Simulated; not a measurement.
# The (110) face of bcc V (6-atom slab): surface electronic structure, part 2 of 4

How far below the vacuum do the levels of the (110) face of bcc V (6-atom slab) lie, and where along the normal do they sit?

DFT, PBE, plane-wave PAW, default files, scalar-relativistic.

So far. Step 2 (The crystal that the slab is cut from): At this lattice the functional leaves a pressure of -5.5 GPa, which narrows the bands against the functional's own equilibrium. The starting moments died away, so the state found is non-magnetic. At the Fermi level the DOS is 1.88 states/eV a cell, and on the broadened curves V 3d holds 87 % of the total there.

## 3. Relaxing the atoms

System of this step: V. The cell holds 6 atoms: 6 V. Cell: a = 2.623 Å, b = 4.283 Å, c = 24.708 Å, α = 90.0°, β = 90.0°, γ = 144.7°. It derives from V. How the cell was made: stoichiometric; both faces alike. Regions: L1, 1 atom (1 V); L2, 1 atom (1 V); L3, 1 atom (1 V); mid, 1 atom (1 V); rest, 2 atoms (2 V). Vacuum lies along c.

The cut or typed positions aren't at rest, and spectra shift with geometry, so the relaxation comes first. 2 atoms are held to stand for the bulk.

input.yaml

```yaml
crystal:
  lattice:
    - [2.6229311404, 0.0, 0.0]
    - [-3.4972415206, 2.4729231947, 0.0]
    - [0.0, 0.0, 24.7080715409]
  atoms:
    - { symbol: V, position: [1.0, 1.0, 0.716691771], spin: 2.0 }
    - { symbol: V, position: [1.0, 0.5, 0.630015062], spin: 2.0 }
    - { symbol: V, position: [1.0, 1.0, 0.543338354], spin: 2.0 }
    - { symbol: V, position: [1.0, 0.5, 0.456661646], spin: 2.0 }
    - { symbol: V, position: [1.0, 1.0, 0.369984938], spin: 2.0 }
    - { symbol: V, position: [1.0, 0.5, 0.283308229], spin: 2.0 }
magnetization:
  spin_polarized: true
kpoints:
  mp_grid: { grid: [20, 20, 1] }
scf:
  occupations: { method: fermi_dirac, width: 0.05 }
  n_extra_bands: 8
hamiltonian:
  xc: pbe
  pseudopotentials: { kind: paw }
output:
  forces: true
  write_potential: true
  volumetric_format: []
relax:
  f_tol: 0.03
  max_steps: 45
  constraints: [{ sites: [2, 3] }]
```

Launch:

```bash
$ dft run input.yaml --threads 4 --pin off --max-ram 12288MiB --backend cpu --events-out ev --progress --plain --runs-dir out
```

Numbers of over 12 decimals in the logs are rounded to 6 here.

The program printed:

```text
Warning: the band count 47 (scf.n_extra_bands) hosts the net moment |M| = 12.0000 μB (N_el = 78) but caps the reachable moment at 2·n_bands − N_el = 16.0000 μB, below the 54 bands that the automatic rule leaves for it — a moment growing past the seed, or the majority channel's smearing tail, pins there with fewer empty majority states than that count leaves; raise or omit scf.n_extra_bands unless the cap is intended
[...]
Crystal: 6 atoms, lattice volume = 160.264 Å³
Basis set: ecut = 420 eV, 3149 PW (Γ), exchange–correlation on 36×60×360 points (8 copies of the dense FFT grid, shifted against one another)
Bands: 47, of which v1, the nominal top of the filled ones, is band 39 counted from 1 (38 counted from 0)
Symmetry: 8 space group operations
[...]
k-points: 111 of 400
[...]
Starting moments: Σ|m| = 12 μB on 6 of 6 sites
[...]
SCF iter   1: F=—  HF=-17471.087108 eV  |F-HF|=—  |Δ(HF+E_count)|=         —  Δρ=7.45e-2 (↑7.45e-2 ↓4.01e-2)  dr2=4.26e1  dr2_m=3.96e0  M=6.646 μB ∫|m|=6.650 μB  β_m=0.30  ethr=3.10e-3  ⟨swp⟩=8.8  Hψ=52670  notcnv=0
[...]
spin=Collinear: LDOS preconditioning applied to the charge; magnetization (m = ρ↑ − ρ↓) channel mixes plain (no charge-response kernel on spin).
SCF iter   2: F=—  HF=-17469.320898 eV  |F-HF|=—  |Δ(HF+E_count)|=    1.77e0  Δρ=4.79e-2 (↑4.79e-2 ↓3.31e-2)  dr2=9.01e0  dr2_m=2.18e0  M=6.592 μB ∫|m|=6.593 μB  β_m=0.51  ethr=3.10e-3  ⟨swp⟩=3.6  Hψ=24187  notcnv=0  defer=139
[...]
SCF iter  16: F=-17472.400436 eV  HF=-17472.400436 eV  |F-HF|=4.05e-8  |Δ(HF+E_count)|=   6.13e-8  Δρ=2.79e-6 (↑2.71e-6 ↓2.79e-6)  dr2=4.81e-8  dr2_m=3.15e-9  M=-0.000 μB ∫|m|=0.000 μB  ethr=1.13e-10  ⟨swp⟩=9.8  Hψ=65581  notcnv=0
[...]
SCF 1 converged in 16 iterations: F = -17472.400436 eV  dr2 = 4.81e-8
[...]
relax step   1: F+E_penalty+E_count = -17472.40043617 eV  Δ(F+E_penalty+E_count) = +0.000e0 eV  max|allowed force component| = 6.249e-1 eV/Å  Δτ_max = 0.0000 Å  (16 SCF iters, dr2 threshold 2.25e-5 eV, accepted)
[...]
Starting moments: Σ|m| = 12 μB on 6 of 6 sites; this step starts from the density that it was given
[...]
SCF iter   1: F=—  HF=-17472.010376 eV  |F-HF|=—  |Δ(HF+E_count)|=         —  Δρ=2.78e-2 (↑2.78e-2 ↓2.56e-2)  dr2=2.84e0  dr2_m=9.65e-1  M=-0.218 μB ∫|m|=0.345 μB  β_m=0.30  ethr=3.10e-3  ⟨swp⟩=5.6  Hψ=30259  notcnv=0  defer=18
[...]
SCF iter  11: F=-17472.527537 eV  HF=-17472.527538 eV  |F-HF|=1.41e-7  |Δ(HF+E_count)|=   5.42e-8  Δρ=6.80e-6 (↑6.80e-6 ↓4.99e-6)  dr2=1.57e-7  dr2_m=6.06e-9  M=-0.000 μB ∫|m|=0.000 μB  ethr=5.66e-10  ⟨swp⟩=8.1  Hψ=76410  notcnv=0
the starting moments were not kept: the SCF closed with an absolute magnetisation of 4.7e-4 μB, where they sum to 12 μB in size (6 sites). That is at most 0.1 of that sum. Measured as dr2_m measures the in/out step, that magnetisation stands 2.6e-8 eV from none, at or under the dr2_threshold of 2.4e-5 eV: it is no larger than a step whose dr2_m would equal this threshold.
SCF 2 converged in 11 iterations: F = -17472.527537 eV  dr2 = 1.57e-7
[...]
relax step   2: F+E_penalty+E_count = -17472.52753740 eV  Δ(F+E_penalty+E_count) = -1.271e-1 eV  max|allowed force component| = 2.224e-1 eV/Å  Δτ_max = 0.1798 Å  (11 SCF iters, dr2 threshold 2.44e-5 eV, accepted)
iter 1 solved again at ethr=3.47e-4 eV; its pass at ethr=3.10e-3 eV (dr2=2.71e-1 eV) is discarded
[...]
SCF iter  11: F=-17472.539538 eV  HF=-17472.539538 eV  |F-HF|=2.56e-8  |Δ(HF+E_count)|=   5.54e-8  Δρ=2.18e-6 (↑2.18e-6 ↓2.18e-6)  dr2=3.59e-8  dr2_m=1.44e-9  M=-0.000 μB ∫|m|=0.000 μB  ethr=6.89e-10  ⟨swp⟩=7.4  Hψ=68069  notcnv=0
[...]
SCF 3 converged in 11 iterations: F = -17472.539538 eV  dr2 = 3.59e-8
relax step   3: F+E_penalty+E_count = -17472.53953822 eV  Δ(F+E_penalty+E_count) = -1.200e-2 eV  max|allowed force component| = 2.571e-2 eV/Å  Δτ_max = 0.0562 Å  (11 SCF iters, dr2 threshold 3.09e-6 eV, accepted)
[...]
SCF iter   4: F=-17472.539538 eV  HF=-17472.539538 eV  |F-HF|=6.40e-9  |Δ(HF+E_count)|=   1.96e-9  Δρ=4.82e-7 (↑4.82e-7 ↓4.30e-7)  dr2=6.63e-9  dr2_m=5.76e-11  M=0.000 μB ∫|m|=0.000 μB  ethr=1.09e-12  ⟨swp⟩=5.2  Hψ=58465  notcnv=0
[...]
SCF 4 converged in 4 iterations: F = -17472.539538 eV  dr2 = 6.63e-9
relax step   4: F+E_penalty+E_count = -17472.53953825 eV  Δ(F+E_penalty+E_count) = -2.673e-8 eV  max|allowed force component| = 2.566e-2 eV/Å  Δτ_max = 0.0000 Å  (4 SCF iters, accepted)
NSCF: frozen V_eff on 111 k-points
the band table was solved once a step of the walk had ended and its energy, with any forces and stress, was formed, with the checks that follow a solve (49357 applications of the Hamiltonian). They found nothing against the state; the energy, forces and stress were not computed again (output.eigenvalues in the input reference)
WARN: The output density's exchange-correlation potential varies sharply where the density is thin. Do not read a vacuum level from v_tot or v_xc, or from such a field of the output density. On a cell that repeats whose density bears no net charge and no dipole along the vacuum's axis use v_es (v_loc + v_h of the components); under efield.dipole_correction with no amplitude use v_es + v_field, which holds any externa [...]
SCF converged after 4 iterations
Magnetization: 0.0000 μB (39.0000 up, 39.0000 down)
Absolute magnetization: 0.0001 μB (∫|ρ↑−ρ↓|, with the PAW one-centre terms)
[...]
Per-site moments (μB) at R_I (Å): [(2.0234503442575005e-5, 1.021719), (-5.592014591021246e-6, 1.021719), (-2.9093796720631154e-6, 1.063704), (-2.9093796720617013e-6, 1.063704), (-5.592014591036627e-6, 1.021719), (2.023450344262462e-5, 1.021719)]
Free energy (F): -17472.539538 eV
[...]
Internal energy: -17472.456409 eV  (E = F + TS)
E sigma→0 (E₀):  -17472.497974 eV
Entropy (-TS):   -0.083129 eV (-13.855 meV/atom)
Fermi energy:    6.201974 eV
[...]
--- Forces (eV/Å), atoms counted from 1 ---
  atom   1  V     -0.00000000     0.00000000     0.02565815
  atom   2  V      0.00000000     0.00000000    -0.00856128
  atom   3  V      0.00000000     0.00000000    -0.24382811
  atom   4  V      0.00000000     0.00000000     0.24382811
  atom   5  V     -0.00000000     0.00000000     0.00856128
  atom   6  V     -0.00000000     0.00000000    -0.02565815
  max |Σ_I F_I| component: 3.12e-17 eV/Å
--- Band table (eV; the first three rows and the last of 222) ---
  k-point 0 ↑: bands = [... 35 lower, 5.9509, 6.3847, 6.4447, 6.4738, 6.5163, 6.6060, 6.6558, 6.7469, ... 4 higher]
  k-point 1 ↑: bands = [... 35 lower, 5.9491, 6.3599, 6.3790, 6.4307, 6.5413, 6.5896, 6.6373, 6.8485, ... 4 higher]
  k-point 2 ↑: bands = [... 35 lower, 5.9385, 6.1737, 6.2851, 6.3695, 6.4837, 6.6507, 6.7225, 6.8999, ... 4 higher]
  k-point 110 ↓: bands = [... 35 lower, 5.3637, 6.3422, 6.3461, 7.5241, 7.7287, 7.7380, 7.9719, 8.2471, ... 4 higher]
--- Relaxed structure (4 steps of the walk, 4 accepted, 0 SCFs on fresh bases) ---
  F+E_penalty+E_count = -17472.53953825 eV   max|allowed force component| = 2.566e-2 eV/Å
  atoms:
    - { symbol: V, position: [1.0, 1.0, 0.707140] }
    - { symbol: V, position: [1.0, 0.500000, 0.627812] }
    - { symbol: V, position: [1.0, 1.0, 0.543338354] }
    - { symbol: V, position: [1.0, 0.500000, 0.456661646] }
    - { symbol: V, position: [1.0, 1.0, 0.372188] }
    - { symbol: V, position: [1.0, 0.500000, 0.292860] }
```

The job ended after 2.3 min (4 threads of Arm Neoverse V2, shared host; peak memory 1.4 GiB; 9 min of CPU time).

Relaxation path:

| step | energy less that of the first step (eV) | largest force component (eV/Å) |
| --- | --- | --- |
| 1 | 0.0000 | 0.6249 |
| 2 | -0.1271 | 0.2224 |
| 3 | -0.1391 | 0.0257 |
| 4 | -0.1391 | 0.0257 |

The run keeps the 8 symmetry operations that it works with, so distortions that break them were not tested.

The atoms that moved most (Å):

| atom | dx | dy | dz | length |
| --- | --- | --- | --- | --- |
| V1 | 0.000 | 0.000 | -0.236 | 0.236 |
| V6 | 0.000 | 0.000 | 0.236 | 0.236 |
| V5 | 0.000 | 0.000 | 0.054 | 0.054 |
| V2 | 0.000 | 0.000 | -0.054 | 0.054 |

Numbers from this step:

```
free energy               : -17472.5395 eV
energy at zero smearing   : -17472.4980 eV
smearing term TS          : 0.08313 eV
Fermi energy              : 6.202 eV
symmetry operations       : 8
work function, upper face : 4.688 eV
work function, lower face : 4.688 eV
```

The relaxation ends 23 meV an atom lower, with a largest force component of 0.026 eV/Å on the free atoms. The starting moments have collapsed: the run ends non-magnetic.

## 4. Layer-resolved bands, DOS and potential

This is the main run. States are solved along the surface zone's path and weighed by where they lie along the normal, since photoemission sees the top layers.

input.yaml

```yaml
crystal:
  lattice:
    - [2.6229311405, 0.0, 0.0]
    - [-3.4972415207, 2.4729231946, 0.0]
    - [0.0, 0.0, 24.7080715409]
  atoms:
    - { symbol: V, position: [1.0, 1.0, 0.7071397437], spin: 2.0 }
    - { symbol: V, position: [1.0, 0.5, 0.6278118918], spin: 2.0 }
    - { symbol: V, position: [1.0, 1.0, 0.543338354], spin: 2.0 }
    - { symbol: V, position: [1.0, 0.5, 0.456661646], spin: 2.0 }
    - { symbol: V, position: [1.0, 1.0, 0.3721881082], spin: 2.0 }
    - { symbol: V, position: [1.0, 0.5, 0.2928602563], spin: 2.0 }
magnetization:
  spin_polarized: true
kpoints:
  mp_grid: { grid: [24, 24, 1] }
scf:
  occupations: { method: fermi_dirac, width: 0.05 }
  n_extra_bands: 8
hamiltonian:
  xc: pbe
  pseudopotentials: { kind: paw }
output:
  forces: true
  write_potential: true
  volumetric_format: []
  efg: { contact_densities: true }
  dos:
    projected: true
    de: 0.05
    e_range: [-30, 12]
    method: { smearing: { sigma: 0.15, scheme: gaussian } }
  eigenstates:
    kpoints:
      - [0.5, 0.0, 0.0]
      - [0.45833333, 0.0, 0.0]
      - [0.41666667, 0.0, 0.0]
      - [0.375, 0.0, 0.0]
      - [0.33333333, 0.0, 0.0]
      - [0.29166667, 0.0, 0.0]
      # [... 32 more points ...]
      - [0.05, 0.05, 0.0]
      - [0.025, 0.025, 0.0]
    e_range: [-8.0, 4.0]
    unfold:
      supercell_matrix: [[1, 0, 0], [0, 1, 0], [0, 0, 1]]
      layers:
        axis: 3
        edges: [0.13097, 0.414424, 0.414524, 0.585475, 0.585575, 0.86903]
```

The program printed:

```text
[...]
Crystal: 6 atoms, lattice volume = 160.264 Å³
Basis set: ecut = 420 eV, 3149 PW (Γ), exchange–correlation on 36×60×360 points (8 copies of the dense FFT grid, shifted against one another)
Bands: 47, of which v1, the nominal top of the filled ones, is band 39 counted from 1 (38 counted from 0)
Symmetry: 8 space group operations
[...]
k-points: 157 of 576
[...]
Starting moments: Σ|m| = 12 μB on 6 of 6 sites
[...]
SCF iter   1: F=—  HF=-17478.024941 eV  |F-HF|=—  |Δ(HF+E_count)|=         —  Δρ=1.12e-1 (↑1.12e-1 ↓7.50e-2)  dr2=5.35e1  dr2_m=1.17e1  M=1.670 μB ∫|m|=1.918 μB  β_m=0.30  ethr=3.10e-3  ⟨swp⟩=8.8  Hψ=76622  notcnv=0
[...]
SCF iter  18: F=-17472.538192 eV  HF=-17472.538192 eV  |F-HF|=1.26e-9  |Δ(HF+E_count)|=  5.13e-10  Δρ=3.86e-7 (↑3.46e-7 ↓3.86e-7)  dr2=1.25e-9  dr2_m=1.70e-11  M=0.000 μB ∫|m|=0.000 μB  ethr=1.00e-12  ⟨swp⟩=11.2  Hψ=98401  notcnv=0
SCF 1 converged in 18 iterations: F = -17472.538192 eV  dr2 = 1.25e-9
[...]
SCF converged after 18 iterations
Magnetization: 0.0000 μB (39.0000 up, 39.0000 down)
Absolute magnetization: 0.0000 μB (∫|ρ↑−ρ↓|, with the PAW one-centre terms)
[...]
Per-site moments (μB) at R_I (Å): [(8.962078658598469e-6, 1.021719), (1.965786031478554e-6, 1.021719), (5.463655490912054e-7, 1.063704), (5.463655490612952e-7, 1.063704), (1.9657860315149504e-6, 1.021719), (8.962078658615896e-6, 1.021719)]
Free energy (F): -17472.538192 eV
[...]
Internal energy: -17472.454046 eV  (E = F + TS)
E sigma→0 (E₀):  -17472.496119 eV
Entropy (-TS):   -0.084146 eV (-14.024 meV/atom)
Fermi energy:    6.205087 eV
[...]
--- Forces (eV/Å), atoms counted from 1 ---
  atom   1  V      0.00000000     0.00000000     0.02507303
  atom   2  V      0.00000000    -0.00000000    -0.01001999
  atom   3  V      0.00000000     0.00000000    -0.24063264
  atom   4  V      0.00000000    -0.00000000     0.24063264
  atom   5  V     -0.00000000    -0.00000000     0.01001999
  atom   6  V     -0.00000000     0.00000000    -0.02507303
  max |Σ_I F_I| component: 1.39e-17 eV/Å
[...]
atom   1  V  V_zz =    -3.421156   η = 0.9104   by run symmetry: allowed
[...]
atom   2  V  V_zz =    +1.061167   η = 0.2753   by run symmetry: allowed
[...]
atom   3  V  V_zz =    -0.814929   η = 0.7915   by run symmetry: allowed
[...]
atom   4  V  V_zz =    -0.814929   η = 0.7915   by run symmetry: allowed
[...]
atom   5  V  V_zz =    +1.061167   η = 0.2753   by run symmetry: allowed
[...]
atom   6  V  V_zz =    -3.421156   η = 0.9104   by run symmetry: allowed
[...]
--- Band table (eV; the first three rows and the last of 314) ---
  k-point 0 ↑: bands = [... 35 lower, 5.9515, 6.3857, 6.4450, 6.4747, 6.5170, 6.6065, 6.6565, 6.7481, ... 4 higher]
  k-point 1 ↑: bands = [... 35 lower, 5.9503, 6.3826, 6.3839, 6.4452, 6.5325, 6.6004, 6.6356, 6.8224, ... 4 higher]
  k-point 2 ↑: bands = [... 35 lower, 5.9448, 6.2424, 6.3330, 6.3847, 6.5246, 6.6067, 6.6829, 6.9810, ... 4 higher]
  k-point 156 ↓: bands = [... 35 lower, 5.3647, 6.3431, 6.3466, 7.5251, 7.7299, 7.7389, 7.9731, 8.2484, ... 4 higher]
```

Run time: 74 s. Hardware: 4 threads; peak memory 1.7 GiB; 4.9 min of CPU time.

This step gave:

| Quantity | Value |
| --- | --- |
| free energy | -17472.5382 eV |
| energy at zero smearing | -17472.4961 eV |
| smearing term TS | 0.08415 eV |
| Fermi energy | 6.205 eV |
| share of occupied states in no projected shell | 0.0264 of the occupied states in the window |
| DOS at the Fermi level | 10.28 states/eV/cell |
| work function, upper face | 4.685 eV |
| work function, lower face | 4.685 eV |

A(k,E), total, spin up over k along the path and E. Zero: Fermi level.

Values in eV⁻¹, 12 rows by 16 columns, each cell a mean:
```
1.7 2.6 2.3 4.4 4.6 1.4 1.9 1.5 3.4 3.2 2.1 1.9 4.0 4.8 2.0 2.0
2.4 3.2 4.6 6.3 6.8 5.0 3.1 3.6 3.7 3.1 4.6 4.8 5.9 6.9 5.7 3.4
2.5 5.0 6.4 4.7 4.6 7.1 5.9 7.5 4.4 3.2 5.2 7.1 5.2 4.1 6.5 6.4
3.0 7.5 6.1 2.4 2.0 2.9 3.1 3.4 4.0 4.1 5.5 4.3 2.7 2.0 2.7 3.0
5.1 4.8 2.2 0.9 0.7 2.3 2.7 2.8 4.8 5.9 5.6 3.0 1.3 0.4 2.0 2.6
4.8 0.8 1.7 1.8 1.9 2.2 4.2 3.9 2.7 2.6 1.1 2.1 1.9 1.7 1.9 3.8
0.5 0.2 1.2 1.6 1.7 1.7 0.8 0.5 0.9 0.6 0.2 1.2 1.4 1.9 1.5 1.1
0.2 0.1 0.8 1.1 1.1 1.0 0.2 0.1 0.2 0.1 0.1 0.6 1.2 1.0 1.2 0.2
0.1 0.1 0.3 1.2 1.2 0.5 0.1 0.1 0.1 0.1 0.1 0.2 1.2 1.0 0.9 0.1
0.1 0.0 0.1 1.2 1.3 0.1 0.1 0.1 0.1 0.1 0.0 0.1 0.9 1.5 0.3 0.1
0.0 0.0 0.0 0.4 0.5 0.1 0.0 0.0 0.0 0.0 0.0 0.0 0.2 0.7 0.1 0.0
0.0 0.0 0.0 0.1 0.1 0.0 0.0 0.0 0.0 0.0 0.0 0.0 0.1 0.1 0.0 0.0
```
Columns: k along the path (Å⁻¹) from 0 to 7.81 (not evenly spaced); rows upwards: E (eV) from -7.7 to 1.08.

A(k,E), total, spin dn over k along the path and E. Zero: Fermi level.

Ten even steps from '0' (0.0 eV⁻¹) to '9' (9.3 eV⁻¹), each cell a mean:
```
122113434202120333222224334011
123222677212321244321115774022
322545687533233432455346877332
123455666884336422346876667953
224776534786368533255776445874
446885333458987634566654334579
138874211221223433554432111221
357432000122122433454330000221
565313000222333467874221001223
761221101223444334313212002224
410011222124443222000212222134
000010122121000111000111221121
000001111110000000000111111100
000001101110000000000011001100
000001111100000000000011111100
000001100100000000000001001000
000000111100000000000001111000
000000111000000000000001110000
000000010000000000000000110000
000000000000000000000000000000
000000000000000000000000000000
000000000000000000000000000000
```
Columns: k along the path (Å⁻¹) from 0 to 7.81 (not evenly spaced); rows upwards: E (eV) from -7.7 to 1.08.

A(k,E), top over k along the path and E. Zero: Fermi level.

Values in eV⁻¹, 12 rows by 16 columns, each cell a mean:
```
1.21 2.06 1.65 3.22 3.45 1.04 1.36 1.06 2.37 2.36 1.47 1.40 2.99 3.50 1.54 1.36
1.40 2.50 3.18 4.08 4.30 3.21 2.09 2.34 2.59 2.12 3.53 3.24 3.89 4.39 3.64 2.28
1.73 3.08 4.22 3.09 3.13 4.73 3.96 5.01 2.77 2.03 3.13 4.71 3.38 2.89 4.37 4.29
1.89 4.86 4.21 1.88 1.59 2.02 1.94 2.32 2.98 2.83 3.71 2.86 2.04 1.56 1.99 1.90
3.32 3.34 1.55 0.59 0.42 1.60 1.84 1.95 3.13 3.95 3.78 2.16 0.89 0.27 1.34 1.80
3.40 0.55 1.12 1.20 1.23 1.52 2.88 2.59 1.87 1.75 0.73 1.35 1.30 1.03 1.38 2.63
0.34 0.14 0.76 1.17 1.20 1.12 0.49 0.31 0.54 0.36 0.15 0.75 0.99 1.39 1.04 0.69
0.11 0.07 0.48 0.76 0.73 0.67 0.11 0.10 0.11 0.10 0.07 0.35 0.83 0.70 0.83 0.13
0.06 0.04 0.18 0.82 0.85 0.30 0.06 0.05 0.06 0.05 0.05 0.10 0.85 0.73 0.60 0.06
0.04 0.03 0.05 0.80 0.85 0.07 0.04 0.03 0.04 0.04 0.03 0.04 0.57 1.05 0.18 0.04
0.03 0.02 0.03 0.24 0.25 0.03 0.03 0.03 0.03 0.03 0.02 0.03 0.14 0.36 0.05 0.03
0.02 0.02 0.02 0.05 0.05 0.02 0.02 0.02 0.02 0.02 0.02 0.02 0.04 0.06 0.03 0.02
```
Columns: k along the path (Å⁻¹) from 0 to 7.81 (not evenly spaced); rows upwards: E (eV) from -7.7 to 1.08.

A(k,E), middle over k along the path and E. Zero: Fermi level.

Values in eV⁻¹, 12 rows by 16 columns, each cell a mean:
```
0.95 1.04 1.39 2.32 2.32 0.75 1.18 0.92 1.97 1.61 1.31 1.02 2.01 2.61 0.82 1.25
1.93 1.41 2.77 4.33 4.93 3.60 2.02 2.49 2.23 1.88 2.19 3.14 4.08 4.96 4.18 2.24
1.59 3.77 4.45 3.21 2.83 4.70 3.93 4.92 3.22 2.34 4.12 4.76 3.71 2.49 4.33 4.27
2.25 5.31 3.74 1.09 0.91 1.73 2.27 2.25 2.07 2.63 3.65 2.90 1.27 0.86 1.50 2.12
3.52 2.94 1.36 0.57 0.46 1.36 1.78 1.76 3.29 3.91 3.58 1.57 0.87 0.25 1.25 1.63
2.90 0.58 1.10 1.29 1.33 1.28 2.64 2.69 1.70 1.63 0.80 1.44 1.24 1.30 1.12 2.42
0.34 0.14 0.80 0.92 0.93 1.17 0.56 0.35 0.77 0.46 0.15 0.82 0.82 1.04 0.98 0.82
0.10 0.07 0.55 0.68 0.70 0.70 0.11 0.10 0.12 0.10 0.07 0.41 0.77 0.68 0.83 0.14
0.05 0.04 0.24 0.69 0.68 0.38 0.06 0.05 0.06 0.05 0.04 0.13 0.73 0.58 0.64 0.06
0.04 0.03 0.06 0.82 0.85 0.10 0.03 0.03 0.04 0.03 0.03 0.04 0.68 0.89 0.26 0.04
0.02 0.02 0.03 0.39 0.42 0.03 0.02 0.02 0.02 0.02 0.02 0.03 0.21 0.62 0.05 0.02
0.02 0.02 0.02 0.05 0.06 0.02 0.02 0.02 0.02 0.02 0.02 0.02 0.04 0.07 0.03 0.02
```
Columns: k along the path (Å⁻¹) from 0 to 7.81 (not evenly spaced); rows upwards: E (eV) from -7.7 to 1.08.

[end of part 2 of 4]

[Logs are printed without paths, hosts, clocks, repeated set-up lines and the standing remarks that a program may print on its own settings, such as how far it seeks lower states.]

[Hosts, paths, dates, database ids (printed as entryN), source tags and the programs' standing remarks are cut or masked in the printed files.]

[Maps of the electrostatic potential energy from the program leave out the sawtooth potential of an applied field or a dipole correction, so their vacuum need not be flat; work functions include it.]
